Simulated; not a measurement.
# The substitutional impurity I_C in SiC (P6_3mc) at charge −1

How does the lattice of SiC (P6_3mc) respond to I_C at charge −1, and which states lie at the filling edge? The model is a cell of 108 host atoms with 1 C taken out and 1 I put in.

Main program and level: unnamed code; plane-wave PAW DFT, r2SCAN; relaxation and single points of a defect supercell at fixed charge in a uniform background.

**1. Set-up**

The cell holds 108 atoms: 54 Si, 53 C and 1 I. Cell: a = 9.236 Å, b = 9.236 Å, c = 15.108 Å, α = 90.0°, β = 90.0°, γ = 120.0°. It derives from SiC (space group P6_3mc). Nearest the centre at fractional (0.556, 0.444, 0.542): I59 at 0.00 Å, Si89 at 1.89 Å, Si53 at 1.89 Å, Si101 at 1.89 Å, Si51 at 1.89 Å, C23 at 3.08 Å, C47 at 3.08 Å, C11 at 3.08 Å. The cell carries charge −1.

Known beforehand: the electronic dielectric constant, (7.09, 7.09, 7.35), and the static one, (10.43, 10.43, 10.95), computed on the host (DFPT, PBEsol, on the r2SCAN cell), and a cell off the functional's own equilibrium shifts the ionic part.

The cell's shortest repeat is 9.2 Å.

**2. Relaxation, r2SCAN**

Random displacements of about 0.05 Å break the site symmetry at the start, so that the relaxation can reach a distorted minimum if there is one. Forces are taken at one point at (¼, ¼, ¼). The cell holds 1 electron more than the neutral one, with a uniform background that keeps it neutral on the whole.

Contents of qm1.relax/input.yaml:

```yaml
crystal:
  lattice:
    - [9.23599493, 0.0, 0.0]
    - [-4.61799746, 7.99860624, 0.0]
    - [0.0, 0.0, 15.1078644]
  atoms:
    - { symbol: Si, position: [0.11111111, 0.22222222, 0.8329854] }
    - { symbol: Si, position: [0.22222222, 0.11111111, 0.3329854] }
    - { symbol: Si, position: [0.22222222, 0.11111111, 0.66650102] }
[... 1 atom line left out ...]
    - { symbol: Si, position: [0.0, 0.0, 0.49972248] }
[... 3 atom lines left out ...]
    - { symbol: C, position: [0.11111111, 0.22222222, 0.70799668] }
[... 1 atom line left out ...]
    - { symbol: C, position: [0.22222222, 0.11111111, 0.54152848] }
[... 2 atom lines left out ...]
    - { symbol: Si, position: [0.22222222, 0.44444444, 0.3329854] }
    - { symbol: Si, position: [0.22222222, 0.44444444, 0.66650102] }
[... 1 atom line left out ...]
    - { symbol: Si, position: [0.0, 0.33333333, 0.49972248] }
[... 5 atom lines left out ...]
    - { symbol: C, position: [0.22222222, 0.44444444, 0.54152848] }
[... 5 atom lines left out ...]
    - { symbol: Si, position: [0.0, 0.66666667, 0.49972248] }
[... 2 atom lines left out ...]
    - { symbol: C, position: [0.0, 0.66666667, 0.37436694] }
[... 4 atom lines left out ...]
    - { symbol: Si, position: [0.44444444, 0.22222222, 0.8329854] }
    - { symbol: Si, position: [0.55555556, 0.11111111, 0.3329854] }
    - { symbol: Si, position: [0.55555556, 0.11111111, 0.66650102] }
[... 1 atom line left out ...]
    - { symbol: Si, position: [0.33333333, 0.0, 0.49972248] }
[... 2 atom lines left out ...]
    - { symbol: C, position: [0.33333333, 0.0, 0.37436694] }
    - { symbol: C, position: [0.44444444, 0.22222222, 0.70799668] }
[... 1 atom line left out ...]
    - { symbol: C, position: [0.55555556, 0.11111111, 0.54152848] }
[... 1 atom line left out ...]
    - { symbol: Si, position: [0.44444444, 0.55555556, 0.8329854] }
    - { symbol: Si, position: [0.55555556, 0.44444444, 0.3329854] }
    - { symbol: Si, position: [0.55555556, 0.44444444, 0.66650102] }
[... 1 atom line left out ...]
    - { symbol: Si, position: [0.33333333, 0.33333333, 0.49972248] }
[... 2 atom lines left out ...]
    - { symbol: C, position: [0.33333333, 0.33333333, 0.37436694] }
    - { symbol: C, position: [0.44444444, 0.55555556, 0.70799668] }
[... 1 atom line left out ...]
    - { symbol: I, position: [0.55555556, 0.44444444, 0.54152848] }
[... 2 atom lines left out ...]
    - { symbol: Si, position: [0.55555556, 0.77777778, 0.3329854] }
    - { symbol: Si, position: [0.55555556, 0.77777778, 0.66650102] }
[... 1 atom line left out ...]
    - { symbol: Si, position: [0.33333333, 0.66666667, 0.49972248] }
[... 2 atom lines left out ...]
    - { symbol: C, position: [0.33333333, 0.66666667, 0.37436694] }
[... 2 atom lines left out ...]
    - { symbol: C, position: [0.55555556, 0.77777778, 0.54152848] }
[... 5 atom lines left out ...]
    - { symbol: Si, position: [0.66666667, 0.0, 0.49972248] }
[... 3 atom lines left out ...]
    - { symbol: C, position: [0.77777778, 0.22222222, 0.70799668] }
[... 3 atom lines left out ...]
    - { symbol: Si, position: [0.77777778, 0.55555556, 0.8329854] }
    - { symbol: Si, position: [0.88888889, 0.44444444, 0.3329854] }
    - { symbol: Si, position: [0.88888889, 0.44444444, 0.66650102] }
[... 1 atom line left out ...]
    - { symbol: Si, position: [0.66666667, 0.33333333, 0.49972248] }
[... 2 atom lines left out ...]
    - { symbol: C, position: [0.66666667, 0.33333333, 0.37436694] }
    - { symbol: C, position: [0.77777778, 0.55555556, 0.70799668] }
[... 1 atom line left out ...]
    - { symbol: C, position: [0.88888889, 0.44444444, 0.54152848] }
[... 2 atom lines left out ...]
    - { symbol: Si, position: [0.88888889, 0.77777778, 0.3329854] }
    - { symbol: Si, position: [0.88888889, 0.77777778, 0.66650102] }
[... 1 atom line left out ...]
    - { symbol: Si, position: [0.66666667, 0.66666667, 0.49972248] }
[... 2 atom lines left out ...]
    - { symbol: C, position: [0.66666667, 0.66666667, 0.37436694] }
    - { symbol: C, position: [0.77777778, 0.88888889, 0.70799668] }
[... 1 atom line left out ...]
    - { symbol: C, position: [0.88888889, 0.77777778, 0.54152848] }
    - { symbol: C, position: [0.77777778, 0.88888889, 0.04152848] }
  host:
    repeats: [3, 3, 1]
    atoms:
      - { symbol: Si, position: [0.33333333, 0.66666667, 0.8329854] }
      - { symbol: Si, position: [0.66666667, 0.33333333, 0.3329854] }
      # ... 10 more atoms of the perfect host
total_charge: -1
basis:
  ecutwfc: 500
  xc_grid: 2
hamiltonian:
  xc: r2scan
  pseudopotentials: { kind: paw, paw: { folder: soft_1 } }
kpoints:
  mp_grid: { grid: [1, 1, 1], shift: [0.25, 0.25, 0.25] }
scf:
  occupations: { method: fixed }
  max_iter: 60
output:
  forces: true
  charged_corrections:
    epsilon: [7.09, 7.09, 7.35]
    static_epsilon: [10.43, 10.43, 10.95]
    defect_position: [0.555556, 0.444444, 0.541528]
relax:
  f_tol: 0.02
  max_steps: 80
  random_displacement: { amplitude: 0.05, seed: 9511 }
checkpoint:
  write: "../qm1.relax.run"
  compress: false
  write_wavefunctions: true
  write_every: 100000
```

Started as:

```bash
$ dft run input.yaml --threads 4 --pin off --max-ram 15073MiB --backend cpu --events-out ev --progress --plain --runs-dir out
```

Numbers of over 12 decimals in the logs are rounded to 6 here.

What it wrote:

```text
[... repeated set-up lines and file paths are left out, and long positions are rounded to six places ...]
Engine: dft, x86_64-unknown-linux-gnu
Pseudopotentials: kind: paw
Pseudopotential: Si, paw, valence charge 4, recommended cutoff 500 eV (meta_gga), soft_1/Si.paw
Pseudopotential: C, paw, valence charge 4, recommended cutoff 500 eV (meta_gga), soft_1/C.paw
Pseudopotential: I, paw, valence charge 17, recommended cutoff 500 eV (meta_gga), soft_1/I.paw
Functional definition: r2SCAN
  parameter k0 = 0.174
  parameter k1 = 0.065
  parameter a1 = 4.9479
  exchange = r2scan_x(k0 = k0, k1 = k1, a1 = a1)
  correlation = r2scan_c
Crystal: 108 atoms, lattice volume = 1116.095 Å³
Basis set: ecut = 500 eV, 28399 PW (Γ), exchange–correlation on 144×144×240 points (8 copies of the dense FFT grid, shifted against one another)
Bands: 331, of which v1, the nominal top of the filled ones, is band 223 counted from 1 (222 counted from 0)
Symmetry: 1 space group operations
k-points: 1
Non-local potential: Si, projectors of the file, l = 0: 2, l = 1: 2, l = 2: 1
Non-local potential: C, projectors of the file, l = 0: 2, l = 1: 2, l = 2: 1
Non-local potential: I, projectors of the file, l = 0: 2, l = 1: 2, l = 2: 2, l = 3: 1
PAW form: soft (Blöchl's): semilocal exchange-correlation on the pseudo side does not see the compensation charge
PAW frozen core: Si, regenerated for the run's functional (the file was generated under x = pbe(κ = 0.804, μ = 0.219515), c = pbe(β = 0.066725))
PAW frozen core: C, regenerated for the run's functional (the file was generated under x = pbe(κ = 0.804, μ = 0.219515), c = pbe(β = 0.066725))
PAW frozen core: I, regenerated for the run's functional (the file was generated under x = pbe(κ = 0.804, μ = 0.219515), c = pbe(β = 0.066725))
PAW one-centre angular grid: Si, 302 points (default); XC on 160 Gauss nodes
PAW one-centre angular grid: C, 302 points (default); XC on 219 of its mesh's 2255 points in the sphere
PAW one-centre angular grid: I, 590 points (default); XC on 160 Gauss nodes
Initial density: superposition of atomic densities (chi_scale 0.1, normalization cell, long waves kept (reshape's long-wave potential 0.31 eV rms))
Initial wavefunctions: pseudopotential atomic-orbital guess
Functional: x = r2scan, c = r2scan; τ floored in thin density (d = 2e-4 eV/Å³)
SCF iter   1: F=—  HF=-55430.492341 eV  |F-HF|=—  |Δ(HF+E_count)|=         —  Δρ=1.32e-1  dr2=2.92e2  dr2_τ=2.73e1  ethr=3.10e-3  ⟨swp⟩=5.0  Hψ=1125  notcnv=0  defer=105
preconditioner: auto → Resta (q_TF=auto, 2.342 Å⁻¹)  ε∞=3.9  [insulator: Δε(μ)=0.350 eV  Ē_g=13.683 eV  n_scr=244 (ndim 8)  ℏωp=23.2 eV  f_vac=0.000  ε∞_Penn≈3.9]
SCF iter   2: F=—  HF=-55367.296749 eV  |F-HF|=—  |Δ(HF+E_count)|=    6.32e1  Δρ=4.96e-2  dr2=3.76e1  dr2_τ=2.94e0  ethr=3.10e-3  ⟨swp⟩=6.0  Hψ=730  notcnv=0  defer=105
SCF iter   3: F=—  HF=-55365.823599 eV  |F-HF|=—  |Δ(HF+E_count)|=    1.47e0  Δρ=2.44e-2  dr2=5.08e0  dr2_τ=1.81e-1  ethr=3.10e-3  ⟨swp⟩=4.0  Hψ=572  notcnv=0  defer=106
SCF iter   4: F=—  HF=-55366.805181 eV  |F-HF|=—  |Δ(HF+E_count)|=   9.82e-1  Δρ=8.49e-3  dr2=1.04e0  dr2_τ=3.96e-2  ethr=1.14e-3  ⟨swp⟩=3.0  Hψ=356  notcnv=0  defer=106
SCF iter   5: F=—  HF=-55366.892036 eV  |F-HF|=—  |Δ(HF+E_count)|=   8.69e-2  Δρ=1.88e-3  dr2=2.59e-1  dr2_τ=3.93e-3  ethr=2.33e-4  ⟨swp⟩=4.0  Hψ=456  notcnv=0  defer=106
SCF iter   6: F=—  HF=-55366.868661 eV  |F-HF|=—  |Δ(HF+E_count)|=   2.34e-2  Δρ=6.79e-4  dr2=4.72e-3  dr2_τ=2.01e-4  ethr=5.80e-5  ⟨swp⟩=3.0  Hψ=345  notcnv=0  defer=106
SCF iter   7: F=—  HF=-55366.869934 eV  |F-HF|=—  |Δ(HF+E_count)|=   1.27e-3  Δρ=2.36e-4  dr2=1.29e-3  dr2_τ=6.32e-5  ethr=1.06e-6  ⟨swp⟩=3.0  Hψ=455  notcnv=0  defer=106
SCF iter   8: F=—  HF=-55366.869925 eV  |F-HF|=—  |Δ(HF+E_count)|=   8.74e-6  Δρ=5.05e-5  dr2=4.87e-5  dr2_τ=2.02e-6  ethr=2.90e-7  ⟨swp⟩=2.0  Hψ=395  notcnv=0  defer=106
SCF iter   9: F=-55366.869931 eV  HF=-55366.869933 eV  |F-HF|=2.05e-6  |Δ(HF+E_count)|=   7.57e-6  Δρ=1.41e-5  dr2=4.12e-6  dr2_τ=2.06e-7  ethr=2.24e-9  ⟨swp⟩=7.0  Hψ=1131  notcnv=0
SCF 1 converged in 9 iterations: F = -55366.869931 eV  dr2 = 4.12e-6
  greatest PAW one-centre occupation: 1.000 electrons in one spin orbital (limit 2), on the I atom at site 58 (counted from 0), in its partial waves of l = 2
relax step   1: F+E_penalty+E_count = -55366.86993097 eV  Δ(F+E_penalty+E_count) = +0.000e0 eV  max|allowed force component| = 2.834e1 eV/Å  Δτ_max = 0.0000 Å  (9 SCF iters, dr2 threshold 1.00e-5 eV, accepted)
[... the SCF cycles and remarks between the steps are left out from here to the last step ...]
relax step   2: F+E_penalty+E_count = -55378.85181774 eV  Δ(F+E_penalty+E_count) = -1.198e1 eV  max|allowed force component| = 1.113e1 eV/Å  Δτ_max = 0.1949 Å  (8 SCF iters, dr2 threshold 1.00e-4 eV, accepted)
relax step   3: F+E_penalty+E_count = -55386.39511038 eV  Δ(F+E_penalty+E_count) = -7.543e0 eV  max|allowed force component| = 4.928e0 eV/Å  Δτ_max = 0.1947 Å  (7 SCF iters, dr2 threshold 1.00e-4 eV, accepted)
relax step   4: F+E_penalty+E_count = -55388.73536632 eV  Δ(F+E_penalty+E_count) = -2.340e0 eV  max|allowed force component| = 1.250e0 eV/Å  Δτ_max = 0.1978 Å  (8 SCF iters, dr2 threshold 1.00e-4 eV, accepted)
relax step   5: F+E_penalty+E_count = -55389.03510822 eV  Δ(F+E_penalty+E_count) = -2.997e-1 eV  max|allowed force component| = 5.800e-1 eV/Å  Δτ_max = 0.2000 Å  (7 SCF iters, dr2 threshold 1.00e-4 eV, accepted)
relax step   6: F+E_penalty+E_count = -55389.16769853 eV  Δ(F+E_penalty+E_count) = -1.326e-1 eV  max|allowed force component| = 5.710e-1 eV/Å  Δτ_max = 0.0940 Å  (6 SCF iters, dr2 threshold 2.16e-5 eV, accepted)
relax step   7: F+E_penalty+E_count = -55389.25852032 eV  Δ(F+E_penalty+E_count) = -9.082e-2 eV  max|allowed force component| = 2.921e-1 eV/Å  Δτ_max = 0.0572 Å  (5 SCF iters, dr2 threshold 7.02e-5 eV, accepted)
relax step   8: F+E_penalty+E_count = -55389.27251671 eV  Δ(F+E_penalty+E_count) = -1.400e-2 eV  max|allowed force component| = 2.109e-1 eV/Å  Δτ_max = 0.0420 Å  (6 SCF iters, dr2 threshold 2.23e-5 eV, accepted)
relax step   9: F+E_penalty+E_count = -55389.28216643 eV  Δ(F+E_penalty+E_count) = -9.650e-3 eV  max|allowed force component| = 1.795e-1 eV/Å  Δτ_max = 0.0181 Å  (5 SCF iters, dr2 threshold 1.16e-5 eV, accepted)
relax step  10: F+E_penalty+E_count = -55389.29191442 eV  Δ(F+E_penalty+E_count) = -9.748e-3 eV  max|allowed force component| = 2.317e-1 eV/Å  Δτ_max = 0.0201 Å  (6 SCF iters, dr2 threshold 1.68e-5 eV, accepted)
relax step  11: F+E_penalty+E_count = -55389.25096221 eV  Δ(F+E_penalty+E_count) = +4.095e-2 eV  max|allowed force component| = 6.399e-1 eV/Å  Δτ_max = 0.1734 Å  (6 SCF iters, dr2 threshold 3.89e-5 eV, rejected (line search))
relax step  12: F+E_penalty+E_count = -55389.31295964 eV  Δ(F+E_penalty+E_count) = -2.105e-2 eV  max|allowed force component| = 2.160e-1 eV/Å  Δτ_max = 0.0488 Å  (8 SCF iters, accepted)
relax step  13: F+E_penalty+E_count = -55389.32861503 eV  Δ(F+E_penalty+E_count) = -1.566e-2 eV  max|allowed force component| = 1.231e-1 eV/Å  Δτ_max = 0.0975 Å  (5 SCF iters, dr2 threshold 4.05e-5 eV, accepted)
relax step  14: F+E_penalty+E_count = -55389.33262429 eV  Δ(F+E_penalty+E_count) = -4.009e-3 eV  max|allowed force component| = 7.359e-2 eV/Å  Δτ_max = 0.0340 Å  (6 SCF iters, dr2 threshold 4.92e-6 eV, accepted)
relax step  15: F+E_penalty+E_count = -55389.33382546 eV  Δ(F+E_penalty+E_count) = -1.201e-3 eV  max|allowed force component| = 2.329e-2 eV/Å  Δτ_max = 0.0114 Å  (5 SCF iters, dr2 threshold 1.76e-6 eV, accepted)
relax step  16: F+E_penalty+E_count = -55389.33337556 eV  Δ(F+E_penalty+E_count) = +4.499e-4 eV  max|allowed force component| = 3.800e-2 eV/Å  Δτ_max = 0.0100 Å  (6 SCF iters, rejected (line search))
SCF iter   1: F=—  HF=-55389.334587 eV  |F-HF|=—  |Δ(HF+E_count)|=         —  Δρ=2.73e-4  dr2=1.71e-3  dr2_τ=3.73e-4  ethr=3.79e-6  ⟨swp⟩=5.0  Hψ=630  notcnv=0  defer=106
SCF iter   2: F=—  HF=-55389.334453 eV  |F-HF|=—  |Δ(HF+E_count)|=   1.34e-4  Δρ=1.12e-4  dr2=2.28e-4  dr2_τ=4.93e-6  ethr=3.82e-7  ⟨swp⟩=3.0  Hψ=562  notcnv=0  defer=106
SCF iter   3: F=—  HF=-55389.334431 eV  |F-HF|=—  |Δ(HF+E_count)|=   2.19e-5  Δρ=6.23e-5  dr2=4.86e-5  dr2_τ=5.62e-7  ethr=5.11e-8  ⟨swp⟩=2.0  Hψ=451  notcnv=0  defer=105
SCF iter   4: F=—  HF=-55389.333988 eV  |F-HF|=—  |Δ(HF+E_count)|=   4.43e-4  Δρ=1.48e-5  dr2=2.20e-6  dr2_τ=7.45e-8  ethr=1.09e-8  ⟨swp⟩=2.0  Hψ=451  notcnv=0  defer=103
SCF iter   5: F=—  HF=-55389.333989 eV  |F-HF|=—  |Δ(HF+E_count)|=   5.40e-7  Δρ=3.78e-6  dr2=2.62e-7  dr2_τ=9.81e-9  ethr=4.93e-10  ⟨swp⟩=3.0  Hψ=448  notcnv=0  defer=103
SCF iter   6: F=-55389.333989 eV  HF=-55389.333989 eV  |F-HF|=3.57e-9  |Δ(HF+E_count)|=   3.81e-8  Δρ=1.23e-6  dr2=2.23e-8  dr2_τ=6.85e-10  ethr=2.24e-11  ⟨swp⟩=5.0  Hψ=1001  notcnv=0
SCF 17 converged in 6 iterations: F = -55389.333989 eV  dr2 = 2.23e-8
relax step  17: F+E_penalty+E_count = -55389.33398906 eV  Δ(F+E_penalty+E_count) = -1.636e-4 eV  max|allowed force component| = 6.175e-3 eV/Å  Δτ_max = 0.0035 Å  (6 SCF iters, accepted)
NSCF: frozen V_eff on 1 k-points
the band table was solved once a step of the walk had ended and its energy, with any forces and stress, was formed, with the checks that follow a solve (1753 applications of the Hamiltonian). They found nothing against the state; [...]
iter 1 solved again at ethr=5.01e-12 eV; its pass at ethr=3.10e-3 eV (dr2=2.24e-8 eV) is discarded
SCF iter   1: F=—  HF=-55389.333989 eV  |F-HF|=—  |Δ(HF+E_count)|=         —  Δρ=1.23e-6  dr2=2.23e-8  dr2_τ=6.84e-10  ethr=5.01e-12  ⟨swp⟩=1.0  Hψ=920  notcnv=0
SCF iter   2: F=-55389.333989 eV  HF=-55389.333989 eV  |F-HF|=2.63e-9  |Δ(HF+E_count)|=   3.13e-9  Δρ=7.29e-7  dr2=4.67e-9  dr2_τ=9.42e-11  ethr=5.00e-12  ⟨swp⟩=3.0  Hψ=776  notcnv=0
SCF 18 converged in 2 iterations: F = -55389.333989 eV  dr2 = 4.67e-9
NSCF: frozen V_eff on 1 k-points
the band table was solved once a step of the walk had ended and its energy, with any forces and stress, was formed, with the checks that follow a solve (1086 applications of the Hamiltonian). They found nothing against the state; [...]
SCF converged after 2 iterations
Free energy (F): -55389.333989 eV
Harris-Foulkes:  -55389.333989 eV  (|F-HF|=2.63e-9)
Internal energy: -55389.333989 eV  (E = F + TS)
E sigma→0 (E₀):  -55389.333989 eV
Fermi energy:    12.000272 eV
--- Per-component energies (eV) ---
  E_band       = 1132.601720
  E_kinetic    = 7343.364836
  E_local      = -7277.614805  (includes V_loc(G=0)·N_el)
  E_nonlocal   = 2484.216706
  E_hartree    = 2788.701525
  E_xc         = -5558.545698
  E_vxc        = -6455.040493  (∫ρ·V_xc dr)
  E_paw        = -38181.590604  (= ΣΔE_a)
  E_vpaw       = -841.419189  (= ΣTr[D̂ρ^β])
  E_aug_tail   = 0.000132  (compensation charges beyond the density's cutoff)
  E_vtau       = 301.691545  (kinetic-family band-sum trace: ∫τ·v_τ [+ j·A + Jᵃ·Aᵃ] dr)
  E_ewald      = -16982.498768
  E_core_change = -5.367313  (= ΣΔE_core)
  E_smearing   = -0.000000  (= −TS)
  E_closure    = 0.000000  (closes the sum)
  E_deformation_potential = -18.384194  (in the stress; not in F)
  Σ components = -55389.333989   (vs F -55389.333989, Δ=0.00e0)
--- Forces (eV/Å), atoms counted from 1 ---
  atom   1  Si    -0.00001645     0.00007409     0.00236816
  atom   2  Si     0.00002896    -0.00050441    -0.00008725
  [... 8 atoms left out ...]
  atom  11  C     -0.00015463     0.00033509    -0.00051125
  [... 11 atoms left out ...]
  atom  23  C     -0.00020295    -0.00118100    -0.00070879
  [... 23 atoms left out ...]
  atom  47  C     -0.00015995     0.00096186    -0.00036867
  [... 3 atoms left out ...]
  atom  51  Si    -0.00066833    -0.00037242     0.00107148
  [... 1 atom left out ...]
  atom  53  Si     0.00147699     0.00060771    -0.00065004
  [... 5 atoms left out ...]
  atom  59  I      0.00182093    -0.00028808    -0.00640929
  [... 11 atoms left out ...]
  atom  71  C      0.00017354     0.00146771    -0.00067016
  [... 17 atoms left out ...]
  atom  89  Si    -0.00214966     0.00111166     0.00011142
  [... 11 atoms left out ...]
  atom 101  Si     0.00013848    -0.00266125    -0.00035010
  [... 5 atoms left out ...]
  atom 107  C      0.00012341    -0.00020797     0.00028975
  [... 1 atom left out ...]
  max |Σ_I F_I| component: 2.89e-2 eV/Å
--- Charged-cell corrections in eV (Makov–Payne, q = -1.000 e, ε = [10.430, 10.430, 10.950]) ---
  F (periodic)     = -55389.333989  (uncorrected; the corrections below are reported, never added to it)
  E_corr1          = +0.166523  (monopole, q²α_M/2ε̄L, of the cell on which ε is isotropic)
  F Makov-Payne    = -55389.167466  (F + E_corr1; no measured alignment; for a localised charge, not one spread in a band: unchecked)
  no potential alignment in this run, which stands beside a crystal: run the host's input off dft write-host-input, and read the two finished runs by dft place-levels (neither reads a slab, a wire or a sheet, whose cell leaves a vacuum)
--- Band table (eV) ---
  k-point 0: bands = ["-37.0396", "-37.0269", "-36.9598", "-36.9360", [... 323 left out ...] "18.3919", "18.4388", "18.4638", "18.4830"]
--- Relaxed structure (17 steps of the walk, 15 accepted, 0 SCFs on fresh bases) ---
  F+E_penalty+E_count = -55389.33398906 eV   max|allowed force component| = 6.175e-3 eV/Å
  atoms:
    - { symbol: Si, position: [0.112208, 0.222010, 0.833882] }
    - { symbol: Si, position: [0.219336, 0.109264, 0.330347] }
    [... 8 atoms left out ...]
    - { symbol: C, position: [0.218494, 0.106997, 0.542038] }
    [... 11 atoms left out ...]
    - { symbol: C, position: [0.212028, 0.443544, 0.540695] }
    [... 23 atoms left out ...]
    - { symbol: C, position: [0.547658, 0.105058, 0.544831] }
    [... 3 atoms left out ...]
    - { symbol: Si, position: [0.554692, 0.445204, 0.715954] }
    [... 1 atom left out ...]
    - { symbol: Si, position: [0.280074, 0.309548, 0.490233] }
    [... 5 atoms left out ...]
    - { symbol: I, position: [0.559057, 0.440219, 0.546432] }
    [... 11 atoms left out ...]
    - { symbol: C, position: [0.556070, 0.787156, 0.540755] }
    [... 17 atoms left out ...]
    - { symbol: Si, position: [0.712003, 0.288833, 0.483474] }
    [... 11 atoms left out ...]
    - { symbol: Si, position: [0.690184, 0.719102, 0.490405] }
    [... 5 atoms left out ...]
    - { symbol: C, position: [0.892950, 0.781396, 0.542132] }
    [... 1 atom left out ...]
```

Run time: 3.4 min. Hardware: 4 threads of Intel Xeon 6975P-C (Granite Rapids), shared host; peak memory 3.2 GiB.

[end of part 1 of 2]

[Logs are printed without paths, hosts, clocks, repeated set-up lines and the standing remarks that a program may print on its own settings, such as how far it seeks lower states.]

[Hosts, paths, dates, database ids (printed as entryN), source tags and the programs' standing remarks are cut or masked in the printed files.]

[A defect's name tells the site on which it was built; relaxed atoms can leave that site.]

[For some hosts the program warned that the k-mesh of the response run may be too coarse for force constants and the static dielectric constant; such warnings are not shown here.]
